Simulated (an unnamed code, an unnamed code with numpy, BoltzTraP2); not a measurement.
# Carriers in NaCl, part 3 of 3

How do electrons and holes move in NaCl? Find the band edges, their curvature and the transport coefficients against doping.

unnamed code; DFT PBE, scalar-relativistic, plane waves, PAW.

So far, gap on the ground-state mesh (eV): step 2 (a first look on a coarse mesh) 5.15; step 5 (k-mesh 8×8×8, smearing width 0.01 eV, other band count) 5.15.

The database entry behind the starting cell differs from later determinations by our own check (an axis about 0.4 % short against later determinations), so it need not match the best structure at ambient conditions.

### Step 7. BoltzTraP2 (continued)

Resolved: 1.6 or more steps of the interpolation mesh to the thermal or Fermi wavevector, and some 400 points in the thermal shell; interpolated between the rows of .condtens and .halltens to the stated doping; x, y and z agree. Transport, by row:

```
T (K)  doping (cm^-3, + holes)  mu - E_VBM (eV)  S x (uV/K)  sigma/tau x (1/(Ω m s))  kappa_e/tau x (W/(m K s))  R_H xyz, B along z (cm³/C)  resolved by the mesh
  300                 -1.00e21            5.927       -13.5                  5.20e19                    3.66e14                    -0.00616                   yes
  300                 -3.00e20            5.526       -29.3                  1.79e19                    1.31e14                     -0.0211                   yes
  300                 -1.00e20            5.335       -58.2                  6.50e18                    4.56e13                     -0.0625                   yes
  300                 -3.00e19            5.228      -113.7                  2.07e18                    1.27e13                      -0.204                    no
  300                 -1.00e19            5.174        -190                  6.86e17                    4.10e12                      -0.624                   yes
  300                 -1.00e18            5.102      -374.5                  7.02e16                    4.01e11                       -6.14                   yes
  300                  1.00e18           0.1615         753                  9.11e15                    5.11e10                        7.11                   yes
  300                  1.00e19           0.1018       554.9                  9.11e16                    5.15e11                       0.711                   yes
  300                  3.00e19            0.073       460.6                  2.73e17                    1.55e12                       0.237                   yes
  300                  1.00e20           0.0407         358                  9.09e17                    5.19e12                       0.071                   yes
  300                  3.00e20           0.0088       266.7                  2.72e18                    1.58e13                      0.0236                   yes
  300                  1.00e21          -0.0337         174                  8.92e18                    5.45e13                     0.00698                   yes
  550                 -1.00e21            5.924       -24.6                  5.12e19                    6.80e14                    -0.00625                   yes
  550                 -3.00e20            5.521       -51.6                  1.79e19                    2.31e14                      -0.021                   yes
  550                 -1.00e20            5.325       -97.9                  6.46e18                    7.58e13                     -0.0623                   yes
  550                 -3.00e19            5.207      -175.4                  2.01e18                    2.16e13                      -0.207                   yes
  550                 -1.00e19            5.136      -261.3                  6.77e17                    6.98e12                       -0.62                   yes
  550                 -1.00e18            5.018      -455.1                  6.81e16                    6.89e11                       -6.19                   yes
  550                  1.00e18           0.3419       838.5                  8.63e15                    8.77e10                        6.78                   yes
  550                  1.00e19           0.2327       640.4                  8.64e16                    8.85e11                       0.678                   yes
  550                  3.00e19           0.1804       545.9                  2.59e17                    2.66e12                       0.226                   yes
  550                  1.00e20           0.1225       442.6                  8.62e17                    8.87e12                      0.0677                   yes
  550                  3.00e20           0.0681       349.4                  2.58e18                    2.67e13                      0.0225                   yes
  550                  1.00e21           0.0032       250.6                  8.51e18                    8.94e13                     0.00668                   yes
  800                 -1.00e21            5.919         -36                  5.10e19                    9.71e14                    -0.00625                   yes
  800                 -3.00e20            5.513       -73.5                  1.78e19                    3.19e14                     -0.0209                   yes
  800                 -1.00e20             5.31        -132                  6.35e18                    1.03e14                     -0.0624                   yes
  800                 -3.00e19            5.175      -219.1                  1.96e18                    2.98e13                      -0.207                   yes
  800                 -1.00e19            5.083      -308.4                  6.61e17                    9.77e12                      -0.622                   yes
  800                 -1.00e18            4.918      -504.2                  6.64e16                    9.68e11                       -6.22                   yes
  800                  1.00e18           0.5409       889.8                  8.08e15                    1.08e11                        6.64                   yes
  800                  1.00e19            0.382       691.7                  8.08e16                    1.09e12                       0.664                   yes
  800                  3.00e19           0.3061       597.1                  2.42e17                    3.28e12                       0.221                   yes
  800                  1.00e20           0.2225       493.6                  8.07e17                    1.09e13                      0.0663                   yes
  800                  3.00e20           0.1451       399.7                  2.42e18                    3.27e13                      0.0221                   yes
  800                  1.00e21           0.0563       298.5                  7.98e18                    1.09e14                     0.00658                   yes
```

Where its mesh resolves the carriers it lies within 3 µV/K of the own sums, in the mean over directions.

### Step 8. Transport again, with the gap or the interpolation changed

A gap that is too small overstates the minority carriers when hot, so the conduction bands are shifted up rigidly.

This step: DFT PBE, scalar-relativistic, plane waves, PAW (unnamed code with numpy post-processing).

This step gave:

```yaml
gap_used: 8.5 eV
```

Mean of the diagonal. The Seebeck coefficient by n-type doping:

| n-type doping (cm^-3) | 300 K (μV/K) | 600 K (μV/K) | 900 K (μV/K) |
| --- | --- | --- | --- |
| 1.0e17 | -573 | -664 | -718 |
| 1.0e18 | -376 | -466 | -520 |
| 3.0e18 | -284 | -372 | -426 |
| 1.0e19 | -188 | -272 | -324 |
| 3.0e19 | -113 | -185 | -234 |
| 1.0e20 | -56.6 | -105 | -145 |
| 3.0e20 | -28.5 | -55.9 | -81.7 |
| 1.0e21 | -13.4 | -26.9 | -40.2 |

Mean of the diagonal. Seebeck coefficient against p-type doping:

```csv
p-type doping (cm^-3),300 K (μV/K),600 K (μV/K),900 K (μV/K)
1.0e17,953,1050,1104
1.0e18,755,852,905
3.0e18,660,757,810
1.0e19,556,653,707
3.0e19,462,558,612
1.0e20,359,455,509
3.0e20,268,362,414
1.0e21,174,262,313
```

Settings: bands on 20×20×20 points, 1607 star functions (5 a point), sums on 120×120×120; conduction bands shifted by 3.35 eV, to a gap of 8.50 eV (a typed value near the measured gaps).

For p-type 1e18 cm⁻³ at 900 K the Seebeck coefficient goes from 905 to 905 µV/K.

### Step 9. Results

| Property | Result |
| --- | --- |
| gap | 5.149 eV, direct |
| valence-band maximum | Γ |
| conduction-band minimum | Γ |
| electron masses (mₑ) | 0.398, 0.398, 0.398 |
| hole masses along [100], from the top branch down (mₑ) | 2.8, 2.8, 0.631 |
| hole masses along [111], from the top branch down (mₑ) | 5.06, 5.06, 0.524 |
| Seebeck coefficient at 300 K, n-type 1e19 cm⁻³ (x, y, z) | -188, -188, -188 µV/K |
| Seebeck coefficient at 300 K, p-type 1e19 cm⁻³ (x, y, z) | 556, 556, 556 µV/K |

NaCl has a direct gap of 5.15 eV at this level, from Γ to Γ, with conductivity masses of 0.40 mₑ (from the curvature) for electrons and 3.1 mₑ (thermal average) for holes. The conduction valley is nearly isotropic. The valence top is 3-fold degenerate, so holes have several branches whose masses depend on direction. At 1e20 cm⁻³ and 300 K the power factor over τ is larger for holes, by a factor of 5.6; equal relaxation times are assumed, which favours heavy bands. BoltzTraP2 and the finer own interpolation differ by 1 µV/K in the median over 11 shared points, 2 at most. Between 1e17 and 1e18 cm⁻³ the Seebeck coefficient of holes falls by 198 µV/K, the (k/e) ln 10 = 198 µV/K a decade of a non-degenerate gas. Holes in wide-gap halides tend to trap themselves and hop, and such crystals are hard to dope, so the p-type rows are formal. Semilocal functionals usually give gaps that are too small, and light masses that are too light along with them. The cell is held at the given size, where this functional leaves a pressure of 1.0 GPa; gaps, masses and elastic constants belong to that cell. Without spin–orbit coupling the valence top is threefold; the coupling would split off one band and change the heavy-hole masses.

Measured cost of this study's runs, whether or not they are used above (PBE, NaCl, 2 atoms), all on 4 threads of Arm Neoverse V2, shared host:

| program | run | k-mesh | cutoff | dense mesh | wall time |
| --- | --- | --- | --- | --- | --- |
| unnamed code | SCF | 8×8×8 | 420 eV | – | 0.45 s |
| unnamed code | SCF, dense-mesh levels and bands, from a saved state | 8×8×8 | 420 eV | 20×20×20 | 1.7 s |
| BoltzTraP2 | BoltzTraP2 interpolation and integration | – | – | 20×20×20 | 6.6 s |

[Launcher and loader lines and one remark on files are left out of these logs.]

[Logs are printed without paths, hosts, clocks, repeated set-up lines and the standing remarks that a program may print on its own settings, such as how far it seeks lower states.]

[Hosts, paths, dates, database ids (printed as entryN), source tags and the programs' standing remarks are cut or masked in the printed files.]
